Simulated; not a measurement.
# Tc (P6_3/mmc): phonon-mediated transition temperature, part 2 of 2

Each step names its level of theory.

So far, coupling constant λ: step 2 (resistivity: the database cell, unrelaxed, PBE) 0.954; step 3 (coupling and resistivity: PseudoDojo files, PBE PseudoDojo norm-conserving) 0.969. Also log mean phonon energy ħω_log (meV): step 2 15.8; step 3 16.0.

## 4. Coupling and resistivity: finite displacements

Finite displacements in a supercell are the other road to force constants and couplings; here with the base functional.

This step: DFT PBE, scalar-relativistic, plane waves, PAW.

Contents of input.yaml:

```yaml
crystal:
  lattice:
    - [2.7511681375, 0.0, 0.0]
    - [-1.3755840688, 2.3825814971, 0.0]
    - [0.0, 0.0, 4.4032662231]
  atoms:
    - { symbol: Tc, position: [0.3333333333, 0.6666666667, 0.25] }
    - { symbol: Tc, position: [0.6666666667, 0.3333333333, 0.75] }
kpoints:
  mp_grid: { grid: [18, 18, 9] }
hamiltonian:
  xc: pbe
scf:
  occupations: { method: methfessel_paxton, width: 0.2 }
output:
  eigenvalues: true
phonons:
  method: fd
  supercell: [6, 6, 3]
  temperatures: { t_max: 1000, t_step: 50 }
  qpath:
    path:
      - [[0.0, 0.0, 0.0], [0.5, 0.0, 0.0], [0.33333333, 0.33333333, 0.0], [0.0, 0.0, 0.0], [0.0, 0.0, 0.5], [0.5, 0.0, 0.5], [0.33333333, 0.33333333, 0.5], [0.0, 0.0, 0.5]]
      - [[0.5, 0.0, 0.5], [0.5, 0.0, 0.0]]
    npoints: 6
  electrical_resistivity:
    mesh: [24, 24, 12]
    temperatures: [20.0, 50.0, 80.0, 100.0, 150.0, 200.0, 273.0, 300.0, 400.0, 500.0, 600.0, 800.0]
  superconductivity: { mesh: [24, 24, 12], eliashberg_equations: false }
  masses: [{ species: Tc, mass: 97.907 }]
```

Started as:

```
dft run input.yaml --threads 16 --pin off --max-ram 92160MiB --backend cuda --events-out ev --progress --plain --runs-dir out --max-vram 78GiB
```

Numbers of over 12 decimals in the logs are rounded to 6 here.

The program printed:

```text
[...]
Crystal: 216 atoms, lattice volume = 3117.192 Å³
Basis set: ecut = 500 eV, 79051 PW (Γ), exchange–correlation on 250×250×200 points (8 copies of the dense FFT grid, shifted against one another)
Bands: 2052, of which v1, the nominal top of the filled ones, is band 1620 counted from 1 (1619 counted from 0)
Symmetry: 2592 space group operations
k-points: 6 of 27
[...]
SCF iter   1: F=—  HF=-1165977.714502 eV  |F-HF|=—  |Δ(HF+E_count)|=         —  Δρ=6.80e-8  dr2=6.04e-11  ethr=1.00e-12  ⟨swp⟩=3.0  Hψ=29747  notcnv=0
[...]
SCF iter   2: F=-1165977.714502 eV  HF=-1165977.714502 eV  |F-HF|=1.86e-9  |Δ(HF+E_count)|=  4.66e-10  S|Δr|=    0.00e0  Δρ=4.01e-8  dr2=2.30e-11  ethr=1.00e-12  ⟨swp⟩=2.0  Hψ=22092  notcnv=0
SCF 1 converged in 2 iterations: F = -1165977.714502 eV  dr2 = 2.30e-11
[...]
Symmetry: 1 space group operations
k-points: 14 of 27 (time reversal used)
[...]
iter 1 solved again at ethr=6.79e-8 eV; its pass at ethr=3.10e-3 eV (dr2=2.20e-3 eV) is discarded
[...]
SCF iter   2: F=—  HF=-1165977.714477 eV  |F-HF|=—  |Δ(HF+E_count)|=   1.45e-2  S|Δr|=    0.00e0  Δρ=1.98e-5  dr2=4.42e-5  ethr=4.23e-9  ⟨swp⟩=1.9  Hψ=31071  notcnv=0
[...]
SCF iter   7: F=-1165977.714472 eV  HF=-1165977.714472 eV  |F-HF|=4.66e-10  |Δ(HF+E_count)|=    0.00e0  S|Δr|=    0.00e0  Δρ=5.80e-9  dr2=1.16e-12  ethr=1.00e-12  ⟨swp⟩=6.2  Hψ=103553  notcnv=0
SCF 2 converged in 7 iterations: F = -1165977.714472 eV  dr2 = 1.16e-12
[...]
the harmonic batch is taken at displacements of 0.00125 Å and a dr2 threshold of 1.6e-11 eV from here on, in place of 0.0025 Å and 6.3e-11 eV, a step that its levels, its solves or its constants may not bear out (scf.occupations.method, Limitations)
[...]
SCF iter   1: F=—  HF=-1165977.714502 eV  |F-HF|=—  |Δ(HF+E_count)|=         —  Δρ=5.70e-9  dr2=3.91e-13  ethr=1.00e-12  ⟨swp⟩=3.0  Hψ=29747  notcnv=0
SCF iter   2: F=-1165977.714502 eV  HF=-1165977.714502 eV  |F-HF|=1.16e-9  |Δ(HF+E_count)|=  9.31e-10  S|Δr|=    0.00e0  Δρ=3.34e-9  dr2=1.22e-13  ethr=1.00e-12  ⟨swp⟩=3.0  Hψ=26728  notcnv=0
SCF 3 converged in 2 iterations: F = -1165977.714502 eV  dr2 = 1.22e-13
[...]
SCF iter   7: F=-1165977.714494 eV  HF=-1165977.714494 eV  |F-HF|=0.00e0  |Δ(HF+E_count)|=    0.00e0  S|Δr|=    0.00e0  Δρ=3.48e-9  dr2=3.98e-13  ethr=1.00e-12  ⟨swp⟩=5.4  Hψ=95018  notcnv=0
SCF 4 converged in 7 iterations: F = -1165977.714494 eV  dr2 = 3.98e-13
[...]
Crystal: 2 atoms, lattice volume = 28.863 Å³
[...]
SCF 5 converged in 7 iterations: F = -10796.089949 eV  dr2 = 5.60e-11
[...]
SCF converged after 2 iterations
[...]
vibrations of 108 cells: unjudged by the run; compare a larger repeat
[...]
--- Superconductivity: potentials and phonons of a 6×6×3 supercell ---
[...]
mesh         λ    ħω_log (meV)  μ* declared at (meV)
       24×24×12    0.9898          15.684               17.958
        12×12×6    1.1128          14.488               17.581
          6×6×3    0.8468          15.873               18.202
  λ by the species' shares of the modes' patterns: Tc 0.9898
[...]
0.08     13.699        14.631             -             -             -             -              -
      0.10     12.474        13.246             -             -             -             -              -
      0.12     11.273        11.911             -             -             -             -              -
      0.13     10.683        11.262             -             -             -             -              -
      0.14     10.101        10.626             -             -             -             -              -
      0.16      8.963         9.394             -             -             -             -              -
      0.20      6.817         7.100             -             -             -             -              -
[...]
vibrations of 108 cells: unjudged by the run; compare a larger repeat
[...]
```

Run time: 4.8 min. Hardware: 1 × NVIDIA GB200 with 16 threads of Arm Neoverse V2, shared host; peak memory 18 GiB.

This step gave:

- volume per atom: 14.43 Å³/atom
- zero point energy: 0.05877 eV/cell
- highest frequency, solved or plainly interpolated: 228.9 cm⁻¹
- Debye temperature (second moment): 304 K
- resistivity at 300 K: 16.7 μΩ cm, mean of the axes
- coupling constant λ: 0.9898
- density of states at the Fermi level: 0.9272 states/eV a spin and cell
- log mean phonon energy ħω_log: 15.68 meV
- transport coupling constant λ_tr: 0.8805, 0.8805, 1.03 (xx, yy, zz)
- Drude plasma energy: 7.389, 7.389, 9.151 eV (xx, yy, zz)
- resistivity times mean free path: 5.812, 5.812, 3.892 × 10⁻¹⁶ Ω m² (xx, yy, zz)
- second-moment phonon energy ħω₂: 17.96 meV
- coupling λ by branch: 0.242, 0.198, 0.179, 0.177, 0.0994, 0.0951 (branches by rank of frequency)

Transition temperatures:

| μ* | McMillan Tc (K) | Allen–Dynes Tc (K) |
| --- | --- | --- |
| 0.08 | 13.7 | 14.6 |
| 0.1 | 12.5 | 13.2 |
| 0.12 | 11.3 | 11.9 |
| 0.13 | 10.7 | 11.3 |
| 0.14 | 10.1 | 10.6 |
| 0.16 | 8.96 | 9.39 |
| 0.2 | 6.82 | 7.1 |

Eliashberg function α²F against phonon energy; read off at these points:

```
phonon energy (meV)     α²F  α²F tr
                0.1       0       0
                0.8       0       0
                1.7  1.0e-4       0
                2.3  6.0e-4  1.0e-4
                3.2  0.0021  8.0e-4
                3.9   0.009  0.0059
                4.8   0.026  0.0185
                5.4  0.0404  0.0291
                6.1  0.0543  0.0392
                7.0  0.0742  0.0538
                7.7  0.0857   0.063
                8.5   0.102  0.0773
                9.2   0.116  0.0897
               10.1   0.133   0.108
               10.8   0.151   0.128
               11.4   0.177   0.155
               12.3   0.231   0.210
               13.0   0.301   0.281
               13.9   0.433   0.420
               14.5   0.625   0.581
               14.7   0.885   0.794
               15.4   0.497   0.475
               16.1   0.545   0.503
               16.5   0.597   0.580
               17.0   0.530   0.536
               17.6   0.588   0.600
               18.1   0.887   0.830
               18.3   0.772   0.740
               19.2   0.568   0.570
               19.8   0.668   0.689
               20.1   0.672   0.694
               20.7   0.422   0.431
               21.4   0.404   0.397
               22.3   0.314   0.292
               22.9   0.156   0.153
               23.6   0.165   0.157
               24.5   0.210   0.198
               25.2   0.420   0.430
               25.8   0.997    1.05
               26.1   0.860   0.884
               26.7   0.648   0.648
               27.6   0.432   0.432
               28.3  0.0748  0.0585
```

Twice the integral of α²F/ω over this curve gives λ = 0.99, half of it from below 17.0 meV. The most distinct maxima of the Eliashberg function α²F (α²F) lie at 14.7, 18.1 and 25.8 meV, the highest at 25.8 meV.

## 5. Outcome

```
meshes                        : supercell 6×6×3, k 18×18×9, scattering 24×24×12
coupling constant λ           : 0.990
log mean phonon energy ħω_log : 15.7 meV
Allen–Dynes Tc at μ* = 0.1    : 13.2 K
Allen–Dynes Tc at μ* = 0.13   : 11.3 K
```

In words: In the last run (PBE, finite displacements, supercell 6×6×3, k 18×18×9, scattering 24×24×12), with λ = 0.99 and ħω_log = 15.7 meV, Tc at μ* = 0.13 is 11 K by McMillan's formula and 11 K by Allen and Dynes's. Raising μ* from 0.10 to 0.16 lowers the Allen–Dynes value from 13 to 9.4 K. By the run's own test λ is not converged in the fine mesh: it moves by 12 % between the two finest. The run's transport test calls it not converged in the mesh; ρ(300 K) moves by 11 % in the component that moves most. In 2 of the runs shown, the last among them, the self-energy step met imaginary modes and the program fell back to plain Fourier phonons, a sign of a lattice near an instability that the q mesh may not hold. Over the runs, λ takes the values 0.954, 0.969 and 0.990, in the order shown. μ* is a typed number, phonons are harmonic, and spin fluctuations are left out; at μ* = 0.13 McMillan's formula turns 1 % in λ into about 1.8 % in Tc.

[Logs are printed without paths, hosts, clocks, repeated set-up lines and the standing remarks that a program may print on its own settings, such as how far it seeks lower states.]

[Hosts, paths, dates, database ids (printed as entryN), source tags and the programs' standing remarks are cut or masked in the printed files.]
